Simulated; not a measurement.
**Charge state −1 of H_i (6-fold void) in ScF3 (R-3c)**

Aim: the structure, spin and electronic states of H_i (6-fold void) in ScF3 (R-3c) with charge −1. The model is a cell of 64 host atoms with 1 H put in.

Main program and level: unnamed code; plane-wave PAW DFT, LDA; relaxation and single points of a defect supercell at fixed charge in a uniform background.

## Step 1: The structure

The cell holds 65 atoms: 16 Sc, 48 F and 1 H. Cell: a = 11.235 Å, b = 11.235 Å, c = 11.235 Å, α = 60.0°, β = 60.0°, γ = 60.0°. It derives from ScF3 (space group R-3c). Nearest the centre at fractional (0.131, 0.131, 0.131): H65 at 0.00 Å, F6 at 2.68 Å, F8 at 2.68 Å, F7 at 2.68 Å, F11 at 2.78 Å, F37 at 2.78 Å, F20 at 2.78 Å, F35 at 2.85 Å. The cell carries charge −1.

Structure file:

```xyz
65
Lattice="5.6186 3.2439 9.1726 -5.6186 3.2439 9.1726 0.0000 -6.4878 9.1726" Properties=species:S:1:pos:R:3 pbc="T T T"
Sc    0.0000    0.0000    6.8794
Sc    0.0000    0.0000    0.0000
F     1.3855   -0.8441    8.0260
F    -1.4238   -0.7779    8.0260
F     0.0382    1.6220    8.0260
F    -1.3855    0.8441    5.7329
F     1.4238    0.7779    5.7329
F    -0.0382   -1.6220    5.7329
Sc    0.0000   -3.2439   11.4657
Sc    0.0000   -3.2439    4.5863
F     1.3855   -4.0880   12.6123
F    -1.4238   -4.0218   12.6123
F     0.0382   -1.6220   12.6123
F    -1.3855   -2.3998   10.3192
F     1.4238   -2.4661   10.3192
F    -0.0382   -4.8659   10.3192
Sc   -2.8093    1.6220   11.4657
Sc   -2.8093    1.6220    4.5863
F    -1.4238    0.7779   12.6123
F    -4.2331    0.8441   12.6123
F    -2.7711    3.2439   12.6123
F    -4.1949    2.4661   10.3192
F    -1.3855    2.3998   10.3192
F    -2.8476    0.0000   10.3192
Sc   -2.8093   -1.6220   16.0520
Sc   -2.8093   -1.6220    9.1726
F    -1.4238   -2.4661   17.1986
F    -4.2331   -2.3998   17.1986
F    -2.7711    0.0000   17.1986
F    -4.1949   -0.7779   14.9055
F    -1.3855   -0.8441   14.9055
F    -2.8476   -3.2439   14.9055
Sc    2.8093    1.6220   11.4657
Sc    2.8093    1.6220    4.5863
F     4.1949    0.7779   12.6123
F     1.3855    0.8441   12.6123
F     2.8476    3.2439   12.6123
F     1.4238    2.4661   10.3192
F     4.2331    2.3998   10.3192
F     2.7711    0.0000   10.3192
Sc    2.8093   -1.6220   16.0520
Sc    2.8093   -1.6220    9.1726
F     4.1949   -2.4661   17.1986
F     1.3855   -2.3998   17.1986
F     2.8476    0.0000   17.1986
F     1.4238   -0.7779   14.9055
F     4.2331   -0.8441   14.9055
F     2.7711   -3.2439   14.9055
Sc    0.0000    3.2439   16.0520
Sc    0.0000    3.2439    9.1726
F     1.3855    2.3998   17.1986
F    -1.4238    2.4661   17.1986
F     0.0382    4.8659   17.1986
F    -1.3855    4.0880   14.9055
F     1.4238    4.0218   14.9055
F    -0.0382    1.6220   14.9055
Sc    0.0000    0.0000   20.6383
Sc    0.0000    0.0000   13.7589
F     1.3855   -0.8441   21.7849
F    -1.4238   -0.7779   21.7849
F     0.0382    1.6220   21.7849
F    -1.3855    0.8441   19.4918
F     1.4238    0.7779   19.4918
F    -0.0382   -1.6220   19.4918
H     0.0000    0.0000    3.5995
```

Screening for the image-charge correction: ε∞ = 2.25, ε0 = 8.33, from a response run on this crystal (DFPT, PBEsol) at that run's own cell.

The cell's shortest repeat is 11.2 Å.

## Step 2: Relaxation, LDA

Random displacements of about 0.03 Å break the site symmetry at the start, so that the relaxation can reach a distorted minimum if there is one. Forces are taken at the zone centre alone. The cell holds 1 electron more than the neutral one, with a uniform background that keeps it neutral on the whole.

qm1.relax_smeared/input.yaml reads:

```yaml
crystal:
  lattice:
    - [2.80931701, 1.62195995, 4.58629688]
    - [-2.80931701, 1.62195995, 4.58629688]
    - [0.0, -3.24391985, 4.5862969]
  atoms:
    - { symbol: Sc, position: [0.5, 0.5, 0.5] }
    - { symbol: Sc, position: [0.0, 0.0, 0.0] }
    - { symbol: F, position: [0.74319302, 0.25, 0.75680698] }
    - { symbol: F, position: [0.25, 0.75680698, 0.74319302] }
    - { symbol: F, position: [0.75680698, 0.74319302, 0.25] }
    - { symbol: F, position: [0.25680698, 0.75, 0.24319302] }
    - { symbol: F, position: [0.75, 0.24319302, 0.25680698] }
    - { symbol: F, position: [0.24319302, 0.25680698, 0.75] }
  supercell: [2, 2, 2]
  defects:
    - { interstitial: { symbol: H, position: [0.130808, 0.130808, 0.130808] } }
total_charge: -1
basis:
  ecutwfc: 420
  xc_grid: 2
hamiltonian:
  xc: lda
kpoints:
  mp_grid: { grid: [1, 1, 1] }
scf:
  occupations: { method: fermi_dirac, width: 0.01 }
  max_iter: 80
output:
  forces: true
  charged_corrections: { epsilon: 2.25, static_epsilon: 8.33 }
relax:
  f_tol: 0.01
  max_steps: 80
  random_displacement: { amplitude: 0.03, seed: 7764 }
checkpoint:
  write: "../qm1.relax_smeared.run"
  compress: false
  write_wavefunctions: true
  write_every: 100000
```

On the command line:

```bash
> dft run input.yaml --threads 4 --pin off --max-ram 7536MiB --backend cpu --events-out ev --progress --plain --runs-dir out
```

Numbers of over 12 decimals in the logs are rounded to 6 here.

Log:

```text
[... repeated set-up lines and file paths are left out, and long positions are rounded to six places ...]
Engine: dft, x86_64-unknown-linux-gnu
Pseudopotentials: kind: paw
Pseudopotential: Sc, paw, valence charge 11, recommended cutoff 420 eV (normal), Sc.paw
Pseudopotential: F, paw, valence charge 7, recommended cutoff 420 eV (normal), F.paw
Pseudopotential: H, paw, valence charge 1, recommended cutoff 420 eV (normal), H.paw
Functional definition: SPW92
  exchange = slater_x
  correlation = pw_c
Crystal: 65 atoms, lattice volume = 1003.100 Å³
Basis set: ecut = 420 eV, 19603 PW (Γ), exchange–correlation on 160×160×160 points (8 copies of the dense FFT grid, shifted against one another)
Bands: 322, of which v1, the nominal top of the filled ones, is band 257 counted from 1 (256 counted from 0)
Symmetry: 1 space group operations
k-points: 1
Non-local potential: Sc, projectors of the file, l = 0: 3, l = 1: 2, l = 2: 3, l = 3: 1
Non-local potential: F, projectors of the file, l = 0: 2, l = 1: 2, l = 2: 1
Non-local potential: H, projectors of the file, l = 0: 2, l = 1: 1
PAW form: soft (Blöchl's): semilocal exchange-correlation on the pseudo side does not see the compensation charge
PAW frozen core: Sc, regenerated for the run's functional, and the local potential with it (the file was generated under x = pbe(κ = 0.804, μ = 0.219515), c = pbe(β = 0.066725))
PAW frozen core: F, regenerated for the run's functional, and the local potential with it (the file was generated under x = pbe(κ = 0.804, μ = 0.219515), c = pbe(β = 0.066725))
PAW one-centre angular grid: Sc, 590 points (default); XC on 64 Gauss nodes
PAW one-centre angular grid: F, 110 points (default); XC on 64 Gauss nodes
PAW one-centre angular grid: H, 110 points (default); XC on 64 Gauss nodes
Initial density: superposition of atomic densities (neutral atoms scaled as one to the charged cell's electrons: chi_scale 0, normalization atom), corrected by the library's trained network
Initial wavefunctions: pseudopotential atomic-orbital guess
Functional: x = slater, c = lda
SCF iter   1: F=—  HF=-71654.431722 eV  |F-HF|=—  |Δ(HF+E_count)|=         —  Δρ=2.73e-2  dr2=8.26e0  ethr=1.77e-3  ⟨swp⟩=4.0  Hψ=1122  notcnv=0  defer=16
preconditioner: auto → Resta (q_TF=auto, 2.441 Å⁻¹)  ε∞=3.3  [insulator: Δε(μ)=2.336 eV  Ē_g=17.062 eV  σ=0.010 eV  W_gap=1.00  n_scr=258 (ndim 8)  ℏωp=25.7 eV  f_vac=0.273  D(μ)=0.00/eV (n_scr^D=0)  ε∞_Penn≈3.3]
SCF iter   2: F=—  HF=-71652.054562 eV  |F-HF|=—  |Δ(HF+E_count)|=    2.38e0  Δρ=8.78e-3  dr2=1.34e0  ethr=1.61e-3  ⟨swp⟩=2.0  Hψ=516  notcnv=0  defer=59
SCF iter   3: F=—  HF=-71652.283844 eV  |F-HF|=—  |Δ(HF+E_count)|=   2.29e-1  Δρ=2.32e-2  dr2=1.53e1  ethr=2.61e-4  ⟨swp⟩=3.0  Hψ=379  notcnv=0  defer=59  recentre
SCF iter   4: F=—  HF=-71651.973571 eV  |F-HF|=—  |Δ(HF+E_count)|=   3.10e-1  Δρ=5.65e-3  dr2=1.08e0  ethr=2.61e-4  ⟨swp⟩=2.0  Hψ=414  notcnv=0  defer=23
SCF iter   5: F=—  HF=-71651.779443 eV  |F-HF|=—  |Δ(HF+E_count)|=   1.94e-1  Δρ=2.31e-3  dr2=1.97e-1  ethr=2.10e-4  ⟨swp⟩=2.0  Hψ=342  notcnv=0  defer=23
SCF iter   6: F=—  HF=-71651.782608 eV  |F-HF|=—  |Δ(HF+E_count)|=   3.16e-3  Δρ=3.48e-3  dr2=4.41e-1  ethr=3.83e-5  ⟨swp⟩=3.0  Hψ=414  notcnv=0  defer=27
SCF iter   7: F=—  HF=-71651.865179 eV  |F-HF|=—  |Δ(HF+E_count)|=   8.26e-2  Δρ=2.00e-2  dr2=1.30e1  ethr=3.83e-5  ⟨swp⟩=2.0  Hψ=330  notcnv=0  defer=27  recentre
SCF iter   8: F=—  HF=-71651.772855 eV  |F-HF|=—  |Δ(HF+E_count)|=   9.23e-2  Δρ=3.39e-3  dr2=3.82e-1  ethr=3.83e-5  ⟨swp⟩=2.0  Hψ=410  notcnv=0  defer=27
SCF iter   9: F=—  HF=-71651.769283 eV  |F-HF|=—  |Δ(HF+E_count)|=   3.57e-3  Δρ=3.24e-3  dr2=3.45e-1  ethr=3.83e-5  ⟨swp⟩=2.0  Hψ=330  notcnv=0  defer=27
SCF iter  10: F=—  HF=-71651.763009 eV  |F-HF|=—  |Δ(HF+E_count)|=   6.27e-3  Δρ=2.68e-3  dr2=2.37e-1  ethr=3.83e-5  ⟨swp⟩=2.0  Hψ=296  notcnv=0  defer=27
SCF iter  11: F=—  HF=-71651.758539 eV  |F-HF|=—  |Δ(HF+E_count)|=   4.47e-3  Δρ=1.65e-3  dr2=8.96e-2  ethr=3.83e-5  ⟨swp⟩=1.0  Hψ=295  notcnv=0  defer=27
SCF iter  12: F=—  HF=-71651.757905 eV  |F-HF|=—  |Δ(HF+E_count)|=   6.34e-4  Δρ=1.75e-3  dr2=9.87e-2  ethr=1.74e-5  ⟨swp⟩=2.0  Hψ=334  notcnv=0  defer=27
SCF iter  13: F=—  HF=-71651.757114 eV  |F-HF|=—  |Δ(HF+E_count)|=   7.91e-4  Δρ=1.96e-4  dr2=1.24e-3  ethr=1.74e-5  ⟨swp⟩=1.0  Hψ=295  notcnv=0  defer=27
SCF iter  14: F=—  HF=-71651.759187 eV  |F-HF|=—  |Δ(HF+E_count)|=   2.07e-3  Δρ=2.57e-4  dr2=2.11e-3  ethr=2.42e-7  ⟨swp⟩=1.0  Hψ=322  notcnv=0  defer=27
SCF iter  15: F=—  HF=-71651.759184 eV  |F-HF|=—  |Δ(HF+E_count)|=   3.39e-6  Δρ=2.50e-4  dr2=2.03e-3  ethr=2.42e-7  ⟨swp⟩=1.0  Hψ=295  notcnv=0  defer=27
SCF iter  16: F=—  HF=-71651.759162 eV  |F-HF|=—  |Δ(HF+E_count)|=   2.15e-5  Δρ=1.25e-5  dr2=3.63e-6  ethr=2.42e-7  ⟨swp⟩=1.0  Hψ=295  notcnv=0  defer=27
SCF iter  17: F=—  HF=-71651.759162 eV  |F-HF|=—  |Δ(HF+E_count)|=   1.82e-7  Δρ=1.57e-5  dr2=7.91e-6  ethr=4.86e-10  ⟨swp⟩=3.0  Hψ=735  notcnv=0
SCF iter  18: F=—  HF=-71651.759162 eV  |F-HF|=—  |Δ(HF+E_count)|=   4.31e-8  Δρ=1.13e-5  dr2=4.13e-6  ethr=7.06e-10  ⟨swp⟩=2.0  Hψ=296  notcnv=0  defer=27
SCF iter  19: F=-71651.759161 eV  HF=-71651.759162 eV  |F-HF|=4.28e-7  |Δ(HF+E_count)|=   3.69e-8  Δρ=3.92e-6  dr2=4.98e-7  ethr=4.86e-10  ⟨swp⟩=2.0  Hψ=583  notcnv=0
SCF 1 converged in 19 iterations: F = -71651.759161 eV  dr2 = 4.98e-7
  greatest PAW one-centre occupation: 0.998 electrons in one spin orbital (limit 2), on the Sc atom at site 9 (counted from 0), in its partial waves of l = 0
relax step   1: F+E_penalty+E_count = -71651.75916130 eV  Δ(F+E_penalty+E_count) = +0.000e0 eV  max|allowed force component| = 1.749e0 eV/Å  Δτ_max = 0.0000 Å  (19 SCF iters, dr2 threshold 2.50e-6 eV, accepted)
[... the SCF cycles and remarks between the steps are left out from here to the last step ...]
relax step   2: F+E_penalty+E_count = -71652.34313610 eV  Δ(F+E_penalty+E_count) = -5.840e-1 eV  max|allowed force component| = 1.154e0 eV/Å  Δτ_max = 0.1265 Å  (14 SCF iters, dr2 threshold 1.00e-4 eV, accepted)
relax step   3: F+E_penalty+E_count = -71652.76941157 eV  Δ(F+E_penalty+E_count) = -4.263e-1 eV  max|allowed force component| = 3.580e-1 eV/Å  Δτ_max = 0.1922 Å  (6 SCF iters, dr2 threshold 8.33e-5 eV, accepted)
relax step   4: F+E_penalty+E_count = -71652.86506069 eV  Δ(F+E_penalty+E_count) = -9.565e-2 eV  max|allowed force component| = 3.411e-1 eV/Å  Δτ_max = 0.2000 Å  (6 SCF iters, dr2 threshold 1.23e-5 eV, accepted)
[...]
relax step  16: F+E_penalty+E_count = -71654.05238809 eV  Δ(F+E_penalty+E_count) = -6.497e-2 eV  max|allowed force component| = 2.079e-1 eV/Å  Δτ_max = 0.1950 Å  (6 SCF iters, dr2 threshold 4.04e-5 eV, accepted)
relax step  17: F+E_penalty+E_count = -71654.09032874 eV  Δ(F+E_penalty+E_count) = -3.794e-2 eV  max|allowed force component| = 1.282e-1 eV/Å  Δτ_max = 0.2000 Å  (6 SCF iters, dr2 threshold 2.70e-5 eV, accepted)
relax step  18: F+E_penalty+E_count = -71654.11403597 eV  Δ(F+E_penalty+E_count) = -2.371e-2 eV  max|allowed force component| = 1.087e-1 eV/Å  Δτ_max = 0.2000 Å  (7 SCF iters, dr2 threshold 6.26e-6 eV, accepted)
relax step  19: F+E_penalty+E_count = -71654.12133216 eV  Δ(F+E_penalty+E_count) = -7.296e-3 eV  max|allowed force component| = 2.901e-2 eV/Å  Δτ_max = 0.1041 Å  (6 SCF iters, dr2 threshold 4.49e-6 eV, accepted)
relax step  20: F+E_penalty+E_count = -71654.12075779 eV  Δ(F+E_penalty+E_count) = +5.744e-4 eV  max|allowed force component| = 1.188e-1 eV/Å  Δτ_max = 0.1228 Å  (8 SCF iters, rejected (line search))
relax step  21: F+E_penalty+E_count = -71654.12294966 eV  Δ(F+E_penalty+E_count) = -1.617e-3 eV  max|allowed force component| = 2.697e-2 eV/Å  Δτ_max = 0.0599 Å  (8 SCF iters, accepted)
relax step  22: F+E_penalty+E_count = -71654.12351285 eV  Δ(F+E_penalty+E_count) = -5.632e-4 eV  max|allowed force component| = 3.826e-2 eV/Å  Δτ_max = 0.0709 Å  (8 SCF iters, accepted)
relax step  23: F+E_penalty+E_count = -71654.12386578 eV  Δ(F+E_penalty+E_count) = -3.529e-4 eV  max|allowed force component| = 8.137e-3 eV/Å  Δτ_max = 0.0150 Å  (5 SCF iters, dr2 threshold 1.27e-6 eV, accepted)
relax step  24: F+E_penalty+E_count = -71654.12386580 eV  Δ(F+E_penalty+E_count) = -2.442e-8 eV  max|allowed force component| = 7.936e-3 eV/Å  Δτ_max = 0.0000 Å  (3 SCF iters, accepted)
relax step  25: F+E_penalty+E_count = -71654.12400965 eV  Δ(F+E_penalty+E_count) = -1.439e-4 eV  max|allowed force component| = 1.709e-2 eV/Å  Δτ_max = 0.0176 Å  (6 SCF iters, accepted)
relax step  26: F+E_penalty+E_count = -71654.12488400 eV  Δ(F+E_penalty+E_count) = -8.743e-4 eV  max|allowed force component| = 1.669e-3 eV/Å  Δτ_max = 0.0180 Å  (5 SCF iters, dr2 threshold 2.78e-7 eV, accepted)
relax step  27: F+E_penalty+E_count = -71654.12488402 eV  Δ(F+E_penalty+E_count) = -2.570e-8 eV  max|allowed force component| = 1.671e-3 eV/Å  Δτ_max = 0.0000 Å  (2 SCF iters, accepted)
relax step  28: F+E_penalty+E_count = -71654.12526700 eV  Δ(F+E_penalty+E_count) = -3.830e-4 eV  max|allowed force component| = 7.744e-3 eV/Å  Δτ_max = 0.0385 Å  (6 SCF iters, accepted)
SCF iter   1: F=—  HF=-71654.123696 eV  |F-HF|=—  |Δ(HF+E_count)|=         —  Δρ=7.20e-4  dr2=1.72e-3  ethr=2.86e-6  ⟨swp⟩=6.0  Hψ=860  notcnv=0  defer=48
SCF iter   2: F=—  HF=-71654.123382 eV  |F-HF|=—  |Δ(HF+E_count)|=   3.14e-4  Δρ=3.36e-4  dr2=3.82e-4  ethr=3.34e-7  ⟨swp⟩=3.0  Hψ=543  notcnv=0  defer=49
SCF iter   3: F=—  HF=-71654.123353 eV  |F-HF|=—  |Δ(HF+E_count)|=   2.89e-5  Δρ=4.75e-5  dr2=1.35e-5  ethr=7.43e-8  ⟨swp⟩=2.0  Hψ=455  notcnv=0  defer=49
SCF iter   4: F=—  HF=-71654.125412 eV  |F-HF|=—  |Δ(HF+E_count)|=   2.06e-3  Δρ=3.49e-5  dr2=7.40e-6  ethr=2.62e-9  ⟨swp⟩=2.0  Hψ=449  notcnv=0  defer=49
SCF iter   5: F=—  HF=-71654.125410 eV  |F-HF|=—  |Δ(HF+E_count)|=   1.72e-6  Δρ=4.87e-6  dr2=1.74e-7  ethr=1.44e-9  ⟨swp⟩=2.0  Hψ=449  notcnv=0  defer=49
SCF iter   6: F=-71654.125411 eV  HF=-71654.125411 eV  |F-HF|=1.75e-10  |Δ(HF+E_count)|=   1.02e-7  Δρ=1.40e-6  dr2=1.68e-8  ethr=1.95e-11  ⟨swp⟩=4.0  Hψ=783  notcnv=0
SCF 29 converged in 6 iterations: F = -71654.125411 eV  dr2 = 1.68e-8
relax step  29: F+E_penalty+E_count = -71654.12541051 eV  Δ(F+E_penalty+E_count) = -1.435e-4 eV  max|allowed force component| = 4.051e-3 eV/Å  Δτ_max = 0.0119 Å  (6 SCF iters, accepted)
NSCF: frozen V_eff on 1 k-points
the band table was solved once a step of the walk had ended and its energy, with any forces and stress, was formed, with the checks that follow a solve (1165 applications of the Hamiltonian). They found nothing against the state; [...]
SCF converged after 6 iterations
Free energy (F): -71654.125411 eV
Harris-Foulkes:  -71654.125411 eV  (|F-HF|=1.75e-10)
Internal energy: -71654.125411 eV  (E = F + TS)
E sigma→0 (E₀):  -71654.125411 eV
Fermi energy:    4.329257 eV
--- Per-component energies (eV) ---
  E_band       = -6191.565838
  E_kinetic    = 14072.807733
  E_local      = -53143.383944  (includes V_loc(G=0)·N_el)
  E_nonlocal   = 4928.337890
  E_hartree    = 19969.995879
  E_xc         = -5423.026456
  E_vxc        = -6941.648900  (∫ρ·V_xc dr)
  E_paw        = -23536.099416  (= ΣΔE_a)
  E_vpaw       = -5047.765531  (= ΣTr[D̂ρ^β])
  E_aug_tail   = 0.096652  (compensation charges beyond the density's cutoff)
  E_ewald      = -28533.168596
  E_core_change = 10.314847  (= ΣΔE_core)
  E_smearing   = -0.000000  (= −TS)
  E_closure    = 0.000000  (closes the sum)
  E_deformation_potential = -10.967216  (in the stress; not in F)
  Σ components = -71654.125411   (vs F -71654.125411, Δ=0.00e0)
--- Forces (eV/Å), atoms counted from 1 ---
  atom   1  Sc     0.00052480     0.00047151     0.00064149
  atom   2  Sc     0.00098910    -0.00106868    -0.00114474
  [... 3 atoms left out ...]
  atom   6  F     -0.00122399     0.00065819     0.00002621
  atom   7  F     -0.00069461    -0.00003755    -0.00058073
  atom   8  F     -0.00040420     0.00043196    -0.00031796
  [... 2 atoms left out ...]
  atom  11  F     -0.00107113     0.00109487    -0.00086281
  atom  12  F      0.00191259    -0.00405188    -0.00107740
  [... 7 atoms left out ...]
  atom  20  F      0.00027385    -0.00014262    -0.00001591
  atom  21  F     -0.00056220     0.00024610    -0.00036634
  [... 13 atoms left out ...]
  atom  35  F     -0.00045911     0.00017644    -0.00006296
  [... 1 atom left out ...]
  atom  37  F      0.00085883     0.00097368     0.00005738
  [... 27 atoms left out ...]
  atom  65  H     -0.00040445     0.00000116    -0.00176618
  max |Σ_I F_I| component: 5.34e-5 eV/Å
--- Charged-cell corrections in eV (Makov–Payne, q = -1.000 e, ε = 8.330) ---
  F (periodic)     = -71654.125411  (uncorrected; the corrections below are reported, never added to it)
  E_corr1          = +0.249384  (monopole, q²α_M/2εL)
  F Makov-Payne    = -71653.876027  (F + E_corr1; no measured alignment; for a localised charge, not one spread in a band: unchecked)
  no potential alignment in this run, which stands beside a crystal: run the host's input off dft write-host-input, and read the two finished runs by dft place-levels (neither reads a slab, a wire or a sheet, whose cell leaves a vacuum)
--- Band table (eV) ---
  k-point 0: bands = ["-45.7279", "-45.7250", "-45.6864", "-45.6835", [... 314 left out ...] "9.1166", "9.1243", "9.1718", "9.1876"]
--- Relaxed structure (29 steps of the walk, 28 accepted, 0 SCFs on fresh bases) ---
  F+E_penalty+E_count = -71654.12541051 eV   max|allowed force component| = 4.051e-3 eV/Å
  atoms:
    - { symbol: Sc, position: [0.248576, 0.247944, 0.252886] }
    - { symbol: Sc, position: [0.001705, -0.002294, 0.002634] }
    [... 3 atoms left out ...]
    - { symbol: F, position: [0.126425, 0.375567, 0.128060] }
    - { symbol: F, position: [0.368643, 0.113944, 0.136669] }
    - { symbol: F, position: [0.118810, 0.126877, 0.387150] }
    [... 2 atoms left out ...]
    - { symbol: F, position: [0.379360, 0.122454, 0.875125] }
    - { symbol: F, position: [0.125557, 0.473226, 0.777393] }
    [... 7 atoms left out ...]
    - { symbol: F, position: [0.138057, 0.871531, 0.379088] }
    - { symbol: F, position: [0.382288, 0.863386, 0.123815] }
    [... 13 atoms left out ...]
    - { symbol: F, position: [0.883215, 0.115919, 0.371948] }
    [... 1 atom left out ...]
    - { symbol: F, position: [0.868571, 0.377746, 0.125117] }
    [... 27 atoms left out ...]
    - { symbol: H, position: [0.124806, 0.278045, -0.027417] }
```

The job ended after 77 s (4 threads of Intel Xeon 6975P-C (Granite Rapids), shared host; peak memory 1.3 GiB; 4.6 min of CPU time).

Relaxation path (22 of 29):

```
step  energy less that of the first step (eV)  largest force component (eV/Å)
   1                                   0.0000                          1.7494
   2                                  -0.5840                          1.1544
   4                                  -1.1059                          0.3411
   5                                  -1.1781                          0.3002
   6                                  -1.2717                          0.2911
   8                                  -1.4857                          0.1751
   9                                  -1.5553                          0.1423
  10                                  -1.6232                          0.2144
  12                                  -1.7732                          0.3548
  13                                  -1.9023                          0.3506
  14                                  -2.0881                          0.3216
  16                                  -2.2932                          0.2079
  17                                  -2.3312                          0.1282
  18                                  -2.3549                          0.1087
  20                                  -2.3616                          0.1188
  21                                  -2.3638                          0.0270
  22                                  -2.3644                          0.0383
  24                                  -2.3647                          0.0079
  25                                  -2.3648                          0.0171
  26                                  -2.3657                          0.0017
  28                                  -2.3661                          0.0077
  29                                  -2.3663                          0.0041
```

Relaxation step 20 was tried and not accepted.

The atoms that moved most (Å, from the sites as typed, ahead of the random displacement, the mean shift of all atoms taken out):

```
atom      dx      dy      dz  length
 H65  -0.860   1.486  -0.160   1.724
 F12  -0.529   0.922   0.006   1.063
 Sc9  -0.194  -0.145   0.172   0.297
Sc18   0.222   0.096  -0.168   0.295
 F32   0.065  -0.115   0.134   0.188
 F44   0.124  -0.030   0.133   0.184
 F28   0.118  -0.082   0.091   0.170
 F36   0.119  -0.082   0.090   0.170
```

The largest force component ends at 0.0041 eV/Å, within the tolerance of 0.01 eV/Å. The energy fell by 2.37 eV, counted from the randomly displaced start.

Neighbours of H65 at the end:

| atom | distance (Å) |
| --- | --- |
| Sc18 | 1.998 |
| Sc9 | 1.999 |
| F12 | 2.193 |
| F6 | 2.493 |
| F11 | 2.494 |
| F37 | 2.499 |
| F16 | 2.499 |
| F7 | 3.302 |
| F39 | 3.346 |

(Part 1 of 2 ends here.)

[Logs are printed without paths, hosts, clocks, repeated set-up lines and the standing remarks that a program may print on its own settings, such as how far it seeks lower states.]

[Hosts, paths, dates, database ids (printed as entryN), source tags and the programs' standing remarks are cut or masked in the printed files.]

[A defect's name tells the site on which it was built; relaxed atoms can leave that site.]

[For some hosts the program warned that the k-mesh of the response run may be too coarse for force constants and the static dielectric constant; such warnings are not shown here.]
